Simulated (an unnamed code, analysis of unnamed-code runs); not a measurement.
## KPF6 (R-3): V_F, q = +1

Aim: the structure, spin and electronic states of V_F in KPF6 (R-3) with charge +1. The model is a cell of 64 host atoms with 1 F taken out.

Method: plane-wave PAW DFT, PBEsol; relaxation and single points of a defect supercell at fixed charge in a uniform background, in the unnamed code.

## Step 1: Set-up

The cell holds 63 atoms: 8 K, 8 P and 47 F. Cell: a = 9.659 Å, b = 9.659 Å, c = 9.659 Å, α = 98.2°, β = 98.2°, γ = 98.2°. It derives from KPF6 (space group R-3). Nearest the centre at fractional (0.624, 0.462, 0.614): P57 at 1.63 Å, F51 at 2.29 Å, F32 at 2.29 Å, F37 at 2.31 Å, F14 at 2.31 Å, K41 at 2.90 Å, K56 at 2.91 Å, F45 at 2.93 Å. The cell carries charge +1.

Screening for the image-charge correction: ε∞ = (1.89, 1.89, 1.92), ε0 = (7.50, 7.50, 5.15), from a response run on this crystal (DFPT, PBEsol) at that run's own cell.

The cell's shortest repeat is 9.7 Å.

## Step 2: Geometry, PBEsol

Each atom starts 0.05 Å or so off its site in a random direction. Forces are taken at the zone centre alone. The cell holds 1 electron fewer than the neutral one, with a uniform background that keeps it neutral on the whole.

Input file qp1.relax_smeared/input.yaml:

```yaml
crystal:
  lattice:
    - [7.29980808, 4.21454616, 4.71586217]
    - [-7.29980808, 4.21454616, 4.71586217]
    - [0.0, -8.42909232, 4.71586217]
  atoms:
    - { symbol: K, position: [0.25, 0.25, 0.25] }
    - { symbol: P, position: [0.0, 0.0, 0.0] }
    - { symbol: F, position: [0.12443207, 0.46241874, 0.11366522] }
    - { symbol: F, position: [0.11366522, 0.12443207, 0.46241874] }
    - { symbol: F, position: [0.03758126, 0.38633478, 0.37556793] }
    - { symbol: F, position: [0.38633478, 0.37556793, 0.03758126] }
    - { symbol: F, position: [0.37556793, 0.03758126, 0.38633478] }
    - { symbol: F, position: [0.46241874, 0.11366522, 0.12443207] }
    - { symbol: K, position: [0.25, 0.25, 0.75] }
    - { symbol: P, position: [0.0, 0.0, 0.5] }
    - { symbol: F, position: [0.12443207, 0.46241874, 0.61366522] }
    - { symbol: F, position: [0.11366522, 0.12443207, 0.96241874] }
    - { symbol: F, position: [0.03758126, 0.38633478, 0.87556793] }
    - { symbol: F, position: [0.38633478, 0.37556793, 0.53758126] }
    - { symbol: F, position: [0.37556793, 0.03758126, 0.88633478] }
    - { symbol: F, position: [0.46241874, 0.11366522, 0.62443207] }
    - { symbol: K, position: [0.25, 0.75, 0.25] }
    - { symbol: P, position: [0.0, 0.5, 0.0] }
    - { symbol: F, position: [0.12443207, 0.96241874, 0.11366522] }
    - { symbol: F, position: [0.11366522, 0.62443207, 0.46241874] }
    - { symbol: F, position: [0.03758126, 0.88633478, 0.37556793] }
    - { symbol: F, position: [0.38633478, 0.87556793, 0.03758126] }
    - { symbol: F, position: [0.37556793, 0.53758126, 0.38633478] }
    - { symbol: F, position: [0.46241874, 0.61366522, 0.12443207] }
    - { symbol: K, position: [0.25, 0.75, 0.75] }
    - { symbol: P, position: [0.0, 0.5, 0.5] }
    - { symbol: F, position: [0.12443207, 0.96241874, 0.61366522] }
    - { symbol: F, position: [0.11366522, 0.62443207, 0.96241874] }
    - { symbol: F, position: [0.03758126, 0.88633478, 0.87556793] }
    - { symbol: F, position: [0.38633478, 0.87556793, 0.53758126] }
    - { symbol: F, position: [0.37556793, 0.53758126, 0.88633478] }
    - { symbol: F, position: [0.46241874, 0.61366522, 0.62443207] }
    - { symbol: K, position: [0.75, 0.25, 0.25] }
    - { symbol: P, position: [0.5, 0.0, 0.0] }
    - { symbol: F, position: [0.62443207, 0.46241874, 0.11366522] }
    - { symbol: F, position: [0.61366522, 0.12443207, 0.46241874] }
    - { symbol: F, position: [0.53758126, 0.38633478, 0.37556793] }
    - { symbol: F, position: [0.88633478, 0.37556793, 0.03758126] }
    - { symbol: F, position: [0.87556793, 0.03758126, 0.38633478] }
    - { symbol: F, position: [0.96241874, 0.11366522, 0.12443207] }
    - { symbol: K, position: [0.75, 0.25, 0.75] }
    - { symbol: P, position: [0.5, 0.0, 0.5] }
    - { symbol: F, position: [0.61366522, 0.12443207, 0.96241874] }
    - { symbol: F, position: [0.53758126, 0.38633478, 0.87556793] }
    - { symbol: F, position: [0.88633478, 0.37556793, 0.53758126] }
    - { symbol: F, position: [0.87556793, 0.03758126, 0.88633478] }
    - { symbol: F, position: [0.96241874, 0.11366522, 0.62443207] }
    - { symbol: K, position: [0.75, 0.75, 0.25] }
    - { symbol: P, position: [0.5, 0.5, 0.0] }
    - { symbol: F, position: [0.62443207, 0.96241874, 0.11366522] }
    - { symbol: F, position: [0.61366522, 0.62443207, 0.46241874] }
    - { symbol: F, position: [0.53758126, 0.88633478, 0.37556793] }
    - { symbol: F, position: [0.88633478, 0.87556793, 0.03758126] }
    - { symbol: F, position: [0.87556793, 0.53758126, 0.38633478] }
    - { symbol: F, position: [0.96241874, 0.61366522, 0.12443207] }
    - { symbol: K, position: [0.75, 0.75, 0.75] }
    - { symbol: P, position: [0.5, 0.5, 0.5] }
    - { symbol: F, position: [0.62443207, 0.96241874, 0.61366522] }
    - { symbol: F, position: [0.61366522, 0.62443207, 0.96241874] }
    - { symbol: F, position: [0.53758126, 0.88633478, 0.87556793] }
    - { symbol: F, position: [0.88633478, 0.87556793, 0.53758126] }
    - { symbol: F, position: [0.87556793, 0.53758126, 0.88633478] }
    - { symbol: F, position: [0.96241874, 0.61366522, 0.62443207] }
  host:
    repeats: [2, 2, 2]
    atoms:
      - { symbol: K, position: [0.5, 0.5, 0.5] }
      - { symbol: P, position: [0.0, 0.0, 0.0] }
      # ... 6 more atoms of the perfect host
total_charge: 1
basis:
  ecutwfc: 420
  xc_grid: 2
hamiltonian:
  xc: pbesol
  pseudopotentials: { kind: paw, paw: { folder: soft_1 }, xc_functional: pbe }
kpoints:
  mp_grid: { grid: [1, 1, 1] }
scf:
  occupations: { method: fermi_dirac, width: 0.01 }
  max_iter: 100
output:
  forces: true
  charged_corrections:
    epsilon: [1.89, 1.89, 1.92]
    static_epsilon: [7.5, 7.5, 5.15]
    defect_position: [0.624432, 0.462419, 0.613665]
relax:
  f_tol: 0.01
  max_steps: 80
  random_displacement: { amplitude: 0.05, seed: 1709 }
checkpoint:
  write: "../qp1.relax_smeared.run"
  compress: false
  write_wavefunctions: true
  write_every: 100000
```

On the command line:

```
dft run input.yaml --threads 4 --pin off --max-ram 11304MiB --backend cpu --events-out ev --progress --plain --runs-dir out
```

Numbers of over 12 decimals in the logs are rounded to 6 here.

The log of the run:

```text
[... repeated set-up lines and file paths are left out, and long positions are rounded to six places ...]
Engine: dft, aarch64-unknown-linux-gnu
Pseudopotentials: kind: paw
Pseudopotential: K, paw, valence charge 9, recommended cutoff 420 eV (normal), soft_1/K.paw
Pseudopotential: P, paw, valence charge 5, recommended cutoff 420 eV (normal), soft_1/P.paw
Pseudopotential: F, paw, valence charge 7, recommended cutoff 420 eV (normal), soft_1/F.paw
Functional definition: PBEsol
  exchange = pbesol_x
  correlation = pbesol_c
Crystal: 63 atoms, lattice volume = 870.512 Å³
Basis set: ecut = 420 eV, 16965 PW (Γ), exchange–correlation on 144×144×144 points (8 copies of the dense FFT grid, shifted against one another)
Bands: 283, of which v1, the nominal top of the filled ones, is band 220 counted from 1 (219 counted from 0)
Symmetry: 1 space group operations
k-points: 1
Non-local potential: K, projectors of the file, l = 0: 3, l = 1: 2, l = 2: 2
Non-local potential: P, projectors of the file, l = 0: 2, l = 1: 2, l = 2: 1
Non-local potential: F, projectors of the file, l = 0: 2, l = 1: 2, l = 2: 1
PAW form: soft (Blöchl's): semilocal exchange-correlation on the pseudo side does not see the compensation charge
PAW frozen core: K, regenerated for the run's functional, and the local potential with it (the file was generated under x = pbe(κ = 0.804, μ = 0.219515), c = pbe(β = 0.066725))
PAW frozen core: P, regenerated for the run's functional, and the local potential with it (the file was generated under x = pbe(κ = 0.804, μ = 0.219515), c = pbe(β = 0.066725))
PAW frozen core: F, regenerated for the run's functional, and the local potential with it (the file was generated under x = pbe(κ = 0.804, μ = 0.219515), c = pbe(β = 0.066725))
PAW one-centre angular grid: K, 110 points (default); XC on 64 Gauss nodes
PAW one-centre angular grid: P, 110 points (default); XC on 64 Gauss nodes
PAW one-centre angular grid: F, 110 points (default); XC on 64 Gauss nodes
Initial density: superposition of atomic densities (chi_scale 0.1, normalization cell, long waves kept (reshape's long-wave potential 0.16 eV rms))
Initial wavefunctions: pseudopotential atomic-orbital guess
Functional: x = pbesol(κ = 0.804, μ = 0.123457), c = pbesol(β = 0.046)
SCF iter   1: F=—  HF=-55746.456806 eV  |F-HF|=—  |Δ(HF+E_count)|=         —  Δρ=7.17e-2  dr2=6.30e1  ethr=3.10e-3  ⟨swp⟩=10.0  Hψ=1614  notcnv=0
preconditioner: auto → Resta (q_TF=auto, 2.435 Å⁻¹)  ε∞=3.5  [insulator: Δε(μ)=3.650 eV  Ē_g=16.471 eV  σ=0.010 eV  W_gap=1.00  n_scr=212 (ndim 8)  ℏωp=25.9 eV  f_vac=0.079  D(μ)=0.00/eV (n_scr^D=0)  ε∞_Penn≈3.5]
SCF iter   2: F=—  HF=-55725.432997 eV  |F-HF|=—  |Δ(HF+E_count)|=    2.10e1  Δρ=3.61e-2  dr2=1.78e1  ethr=3.10e-3  ⟨swp⟩=4.0  Hψ=559  notcnv=0  defer=58
SCF iter   3: F=—  HF=-55717.018293 eV  |F-HF|=—  |Δ(HF+E_count)|=    8.41e0  Δρ=9.77e-3  dr2=1.27e0  ethr=3.10e-3  ⟨swp⟩=4.0  Hψ=555  notcnv=0  defer=59
SCF iter   4: F=—  HF=-55716.678265 eV  |F-HF|=—  |Δ(HF+E_count)|=   3.40e-1  Δρ=9.55e-3  dr2=4.81e-1  ethr=2.89e-4  ⟨swp⟩=4.0  Hψ=549  notcnv=0  defer=59
SCF iter   5: F=—  HF=-55716.556681 eV  |F-HF|=—  |Δ(HF+E_count)|=   1.22e-1  Δρ=1.88e-3  dr2=2.37e-2  ethr=1.09e-4  ⟨swp⟩=4.0  Hψ=547  notcnv=0  defer=59
SCF iter   6: F=—  HF=-55716.568555 eV  |F-HF|=—  |Δ(HF+E_count)|=   1.19e-2  Δρ=9.15e-4  dr2=5.18e-3  ethr=5.39e-6  ⟨swp⟩=5.0  Hψ=560  notcnv=0  defer=59
SCF iter   7: F=—  HF=-55716.568640 eV  |F-HF|=—  |Δ(HF+E_count)|=   8.49e-5  Δρ=3.66e-4  dr2=8.97e-4  ethr=1.18e-6  ⟨swp⟩=3.0  Hψ=551  notcnv=0  defer=59
SCF iter   8: F=—  HF=-55716.570575 eV  |F-HF|=—  |Δ(HF+E_count)|=   1.94e-3  Δρ=1.17e-4  dr2=1.27e-4  ethr=2.04e-7  ⟨swp⟩=2.0  Hψ=545  notcnv=0  defer=59
SCF iter   9: F=—  HF=-55716.570623 eV  |F-HF|=—  |Δ(HF+E_count)|=   4.80e-5  Δρ=8.16e-5  dr2=4.36e-5  ethr=2.89e-8  ⟨swp⟩=3.0  Hψ=472  notcnv=0  defer=59
SCF iter  10: F=—  HF=-55716.570620 eV  |F-HF|=—  |Δ(HF+E_count)|=   3.79e-6  Δρ=1.87e-5  dr2=4.88e-6  ethr=9.92e-9  ⟨swp⟩=3.0  Hψ=436  notcnv=0  defer=59
SCF iter  11: F=-55716.570620 eV  HF=-55716.570620 eV  |F-HF|=5.76e-7  |Δ(HF+E_count)|=   7.47e-7  Δρ=1.34e-5  dr2=1.25e-6  ethr=5.68e-10  ⟨swp⟩=5.0  Hψ=979  notcnv=0
SCF 1 converged in 11 iterations: F = -55716.570620 eV  dr2 = 1.25e-6
  greatest PAW one-centre occupation: 0.986 electrons in one spin orbital (limit 2), on the K atom at site 32 (counted from 0), in its partial waves of l = 0
relax step   1: F+E_penalty+E_count = -55716.57061985 eV  Δ(F+E_penalty+E_count) = +0.000e0 eV  max|allowed force component| = 5.385e0 eV/Å  Δτ_max = 0.0000 Å  (11 SCF iters, dr2 threshold 2.50e-6 eV, accepted)
[... the SCF cycles and remarks between the steps are left out from here to the last step ...]
relax step   2: F+E_penalty+E_count = -55718.31987465 eV  Δ(F+E_penalty+E_count) = -1.749e0 eV  max|allowed force component| = 3.753e0 eV/Å  Δτ_max = 0.1950 Å  (7 SCF iters, dr2 threshold 1.00e-4 eV, accepted)
relax step   3: F+E_penalty+E_count = -55719.60890646 eV  Δ(F+E_penalty+E_count) = -1.289e0 eV  max|allowed force component| = 7.433e-1 eV/Å  Δτ_max = 0.1594 Å  (7 SCF iters, dr2 threshold 1.00e-4 eV, accepted)
relax step   4: F+E_penalty+E_count = -55719.65524775 eV  Δ(F+E_penalty+E_count) = -4.634e-2 eV  max|allowed force component| = 3.557e-1 eV/Å  Δτ_max = 0.0783 Å  (6 SCF iters, dr2 threshold 3.45e-5 eV, accepted)
relax step   5: F+E_penalty+E_count = -55719.68719257 eV  Δ(F+E_penalty+E_count) = -3.194e-2 eV  max|allowed force component| = 1.218e-1 eV/Å  Δτ_max = 0.2000 Å  (7 SCF iters, dr2 threshold 7.91e-6 eV, accepted)
relax step   6: F+E_penalty+E_count = -55719.69686561 eV  Δ(F+E_penalty+E_count) = -9.673e-3 eV  max|allowed force component| = 6.162e-2 eV/Å  Δτ_max = 0.0847 Å  (7 SCF iters, dr2 threshold 1.74e-6 eV, accepted)
relax step   7: F+E_penalty+E_count = -55719.69805174 eV  Δ(F+E_penalty+E_count) = -1.186e-3 eV  max|allowed force component| = 2.711e-2 eV/Å  Δτ_max = 0.0233 Å  (6 SCF iters, dr2 threshold 4.45e-7 eV, accepted)
relax step   8: F+E_penalty+E_count = -55719.69890183 eV  Δ(F+E_penalty+E_count) = -8.501e-4 eV  max|allowed force component| = 4.847e-2 eV/Å  Δτ_max = 0.0280 Å  (7 SCF iters, dr2 threshold 1.42e-7 eV, accepted)
relax step   9: F+E_penalty+E_count = -55719.69956375 eV  Δ(F+E_penalty+E_count) = -6.619e-4 eV  max|allowed force component| = 2.603e-2 eV/Å  Δτ_max = 0.0205 Å  (6 SCF iters, dr2 threshold 4.55e-7 eV, accepted)
relax step  10: F+E_penalty+E_count = -55719.70652818 eV  Δ(F+E_penalty+E_count) = -6.964e-3 eV  max|allowed force component| = 2.845e-1 eV/Å  Δτ_max = 0.1550 Å  (9 SCF iters, dr2 threshold 1.95e-7 eV, accepted)
relax step  11: F+E_penalty+E_count = -55719.72476623 eV  Δ(F+E_penalty+E_count) = -1.824e-2 eV  max|allowed force component| = 4.849e-1 eV/Å  Δτ_max = 0.1206 Å  (6 SCF iters, dr2 threshold 2.33e-5 eV, accepted)
relax step  12: F+E_penalty+E_count = -55719.81346062 eV  Δ(F+E_penalty+E_count) = -8.869e-2 eV  max|allowed force component| = 1.061e-1 eV/Å  Δτ_max = 0.2000 Å  (5 SCF iters, dr2 threshold 1.00e-4 eV, accepted)
relax step  13: F+E_penalty+E_count = -55719.82189942 eV  Δ(F+E_penalty+E_count) = -8.439e-3 eV  max|allowed force component| = 8.870e-2 eV/Å  Δτ_max = 0.1335 Å  (7 SCF iters, dr2 threshold 7.04e-7 eV, accepted)
relax step  14: F+E_penalty+E_count = -55719.82482098 eV  Δ(F+E_penalty+E_count) = -2.922e-3 eV  max|allowed force component| = 6.689e-2 eV/Å  Δτ_max = 0.0634 Å  (7 SCF iters, dr2 threshold 4.92e-7 eV, accepted)
relax step  15: F+E_penalty+E_count = -55719.82657887 eV  Δ(F+E_penalty+E_count) = -1.758e-3 eV  max|allowed force component| = 4.403e-2 eV/Å  Δτ_max = 0.0524 Å  (6 SCF iters, dr2 threshold 2.54e-6 eV, accepted)
relax step  16: F+E_penalty+E_count = -55719.82729504 eV  Δ(F+E_penalty+E_count) = -7.162e-4 eV  max|allowed force component| = 2.485e-2 eV/Å  Δτ_max = 0.0414 Å  (6 SCF iters, dr2 threshold 8.40e-7 eV, accepted)
relax step  17: F+E_penalty+E_count = -55719.82761894 eV  Δ(F+E_penalty+E_count) = -3.239e-4 eV  max|allowed force component| = 1.940e-2 eV/Å  Δτ_max = 0.0289 Å  (6 SCF iters, dr2 threshold 1.97e-7 eV, accepted)
relax step  18: F+E_penalty+E_count = -55719.82785979 eV  Δ(F+E_penalty+E_count) = -2.408e-4 eV  max|allowed force component| = 1.629e-2 eV/Å  Δτ_max = 0.0350 Å  (7 SCF iters, dr2 threshold 1.20e-7 eV, accepted)
relax step  19: F+E_penalty+E_count = -55719.82797912 eV  Δ(F+E_penalty+E_count) = -1.193e-4 eV  max|allowed force component| = 1.364e-2 eV/Å  Δτ_max = 0.0222 Å  (6 SCF iters, dr2 threshold 1.62e-7 eV, accepted)
relax step  20: F+E_penalty+E_count = -55719.82806825 eV  Δ(F+E_penalty+E_count) = -8.913e-5 eV  max|allowed force component| = 1.247e-2 eV/Å  Δτ_max = 0.0169 Å  (6 SCF iters, dr2 threshold 1.31e-7 eV, accepted)
relax step  21: F+E_penalty+E_count = -55719.82812916 eV  Δ(F+E_penalty+E_count) = -6.092e-5 eV  max|allowed force component| = 2.220e-2 eV/Å  Δτ_max = 0.0152 Å  (6 SCF iters, dr2 threshold 1.09e-7 eV, accepted)
relax step  22: F+E_penalty+E_count = -55719.82815107 eV  Δ(F+E_penalty+E_count) = -2.190e-5 eV  max|allowed force component| = 1.580e-2 eV/Å  Δτ_max = 0.0060 Å  (5 SCF iters, dr2 threshold 4.12e-7 eV, accepted)
relax step  23: F+E_penalty+E_count = -55719.82817320 eV  Δ(F+E_penalty+E_count) = -2.214e-5 eV  max|allowed force component| = 1.038e-2 eV/Å  Δτ_max = 0.0023 Å  (5 SCF iters, dr2 threshold 1.27e-7 eV, accepted)
SCF iter   1: F=—  HF=-55719.826431 eV  |F-HF|=—  |Δ(HF+E_count)|=         —  Δρ=1.86e-4  dr2=8.89e-5  ethr=3.69e-7  ⟨swp⟩=4.0  Hψ=687  notcnv=0  defer=56
SCF iter   2: F=—  HF=-55719.828189 eV  |F-HF|=—  |Δ(HF+E_count)|=   1.76e-3  Δρ=9.03e-5  dr2=1.68e-5  ethr=2.02e-8  ⟨swp⟩=2.0  Hψ=479  notcnv=0  defer=56
SCF iter   3: F=—  HF=-55719.828188 eV  |F-HF|=—  |Δ(HF+E_count)|=   9.40e-7  Δρ=1.94e-5  dr2=1.59e-6  ethr=3.82e-9  ⟨swp⟩=2.0  Hψ=392  notcnv=0  defer=56
SCF iter   4: F=—  HF=-55719.828188 eV  |F-HF|=—  |Δ(HF+E_count)|=   2.02e-7  Δρ=6.27e-6  dr2=2.10e-7  ethr=3.61e-10  ⟨swp⟩=3.0  Hψ=492  notcnv=0  defer=56
SCF iter   5: F=-55719.828188 eV  HF=-55719.828188 eV  |F-HF|=8.35e-9  |Δ(HF+E_count)|=   1.61e-8  Δρ=1.58e-6  dr2=1.59e-8  ethr=2.27e-11  ⟨swp⟩=5.0  Hψ=895  notcnv=0
SCF 24 converged in 5 iterations: F = -55719.828188 eV  dr2 = 1.59e-8
relax step  24: F+E_penalty+E_count = -55719.82818810 eV  Δ(F+E_penalty+E_count) = -1.490e-5 eV  max|allowed force component| = 1.097e-3 eV/Å  Δτ_max = 0.0015 Å  (5 SCF iters, accepted)
NSCF: frozen V_eff on 1 k-points
the band table was solved once a step of the walk had ended and its energy, with any forces and stress, was formed, with the checks that follow a solve (1190 applications of the Hamiltonian). They found nothing against the state; [...]
SCF converged after 5 iterations
Free energy (F): -55719.828188 eV
Harris-Foulkes:  -55719.828188 eV  (|F-HF|=8.35e-9)
Internal energy: -55719.828188 eV  (E = F + TS)
E sigma→0 (E₀):  -55719.828188 eV
Fermi energy:    3.768289 eV
--- Per-component energies (eV) ---
  E_band       = -3486.997706
  E_kinetic    = 11974.618853
  E_local      = -38249.457716  (includes V_loc(G=0)·N_el)
  E_nonlocal   = 4432.310960
  E_hartree    = 14245.431634
  E_xc         = -5227.283721
  E_vxc        = -6422.571826  (∫ρ·V_xc dr)
  E_paw        = -19748.636806  (= ΣΔE_a)
  E_vpaw       = -3712.795204  (= ΣTr[D̂ρ^β])
  E_aug_tail   = 0.033311  (compensation charges beyond the density's cutoff)
  E_ewald      = -23150.071360
  E_core_change = 3.226656  (= ΣΔE_core)
  E_smearing   = -0.000000  (= −TS)
  E_closure    = 0.000000  (closes the sum)
  E_deformation_potential = 10.762116  (in the stress; not in F)
  Σ components = -55719.828188   (vs F -55719.828188, Δ=0.00e0)
--- Forces (eV/Å), atoms counted from 1 ---
  atom   1  K     -0.00007422     0.00010576    -0.00042249
  atom   2  P      0.00035665     0.00027681     0.00018799
  [... 11 atoms left out ...]
  atom  14  F      0.00023491     0.00012117     0.00021962
  [... 17 atoms left out ...]
  atom  32  F      0.00044256    -0.00039267     0.00004662
  [... 4 atoms left out ...]
  atom  37  F      0.00058489    -0.00043098    -0.00036786
  [... 3 atoms left out ...]
  atom  41  K     -0.00015309     0.00002981     0.00010596
  [... 2 atoms left out ...]
  atom  44  F      0.00023660    -0.00017410    -0.00008204
  atom  45  F     -0.00014081    -0.00008471    -0.00002139
  [... 5 atoms left out ...]
  atom  51  F      0.00031532    -0.00031425     0.00019315
  [... 4 atoms left out ...]
  atom  56  K      0.00014807    -0.00012427    -0.00044470
  atom  57  P     -0.00102649     0.00045593     0.00054468
  [... 4 atoms left out ...]
  atom  62  F      0.00017512     0.00012984     0.00002365
  [... 1 atom left out ...]
  max |Σ_I F_I| component: 6.02e-5 eV/Å
--- Charged-cell corrections in eV (Makov–Payne, q = +1.000 e, ε = [7.500, 7.500, 5.150]) ---
  F (periodic)     = -55719.828188  (uncorrected; the corrections below are reported, never added to it)
  E_corr1          = +0.323393  (monopole, q²α_M/2ε̄L, of the cell on which ε is isotropic)
  F Makov-Payne    = -55719.504795  (F + E_corr1; no measured alignment; for a localised charge, not one spread in a band: unchecked)
  no potential alignment in this run, which stands beside a crystal: run the host's input off dft write-host-input, and read the two finished runs by dft place-levels (neither reads a slab, a wire or a sheet, whose cell leaves a vacuum)
--- Band table (eV) ---
  k-point 0: bands = ["-25.2251", "-25.1532", "-25.1173", "-24.9426", [... 275 left out ...] "13.3128", "13.3269", "13.3437", "13.3734"]
--- Relaxed structure (24 steps of the walk, 24 accepted, 0 SCFs on fresh bases) ---
  F+E_penalty+E_count = -55719.82818810 eV   max|allowed force component| = 1.097e-3 eV/Å
  atoms:
    - { symbol: K, position: [0.234686, 0.234969, 0.230192] }
    - { symbol: P, position: [-0.003116, -0.000727, -0.004343] }
    [... 11 atoms left out ...]
    - { symbol: F, position: [0.398479, 0.386547, 0.570612] }
    [... 17 atoms left out ...]
    - { symbol: F, position: [0.471253, 0.620410, 0.631181] }
    [... 4 atoms left out ...]
    - { symbol: F, position: [0.489760, 0.383406, 0.371714] }
    [... 3 atoms left out ...]
    - { symbol: K, position: [0.759882, 0.237674, 0.757366] }
    [... 2 atoms left out ...]
    - { symbol: F, position: [0.543438, 0.393886, 0.869735] }
    - { symbol: F, position: [0.886491, 0.379851, 0.534723] }
    [... 5 atoms left out ...]
    - { symbol: F, position: [0.642661, 0.538251, 0.532469] }
    [... 4 atoms left out ...]
    - { symbol: K, position: [0.756306, 0.763114, 0.761893] }
    - { symbol: P, position: [0.478068, 0.501460, 0.501307] }
    [... 4 atoms left out ...]
    - { symbol: F, position: [0.874557, 0.535191, 0.882898] }
    [... 1 atom left out ...]
```

Elapsed: 2 min, on 4 threads of Arm Neoverse V2, shared host; peak memory 1.1 GiB.

(Continued in part 2 of 2.)

[Logs are printed without paths, hosts, clocks, repeated set-up lines and the standing remarks that a program may print on its own settings, such as how far it seeks lower states.]

[Hosts, paths, dates, database ids (printed as entryN), source tags and the programs' standing remarks are cut or masked in the printed files.]

[A defect's name tells the site on which it was built; relaxed atoms can leave that site.]

[For some hosts the program warned that the k-mesh of the response run may be too coarse for force constants and the static dielectric constant; such warnings are not shown here.]
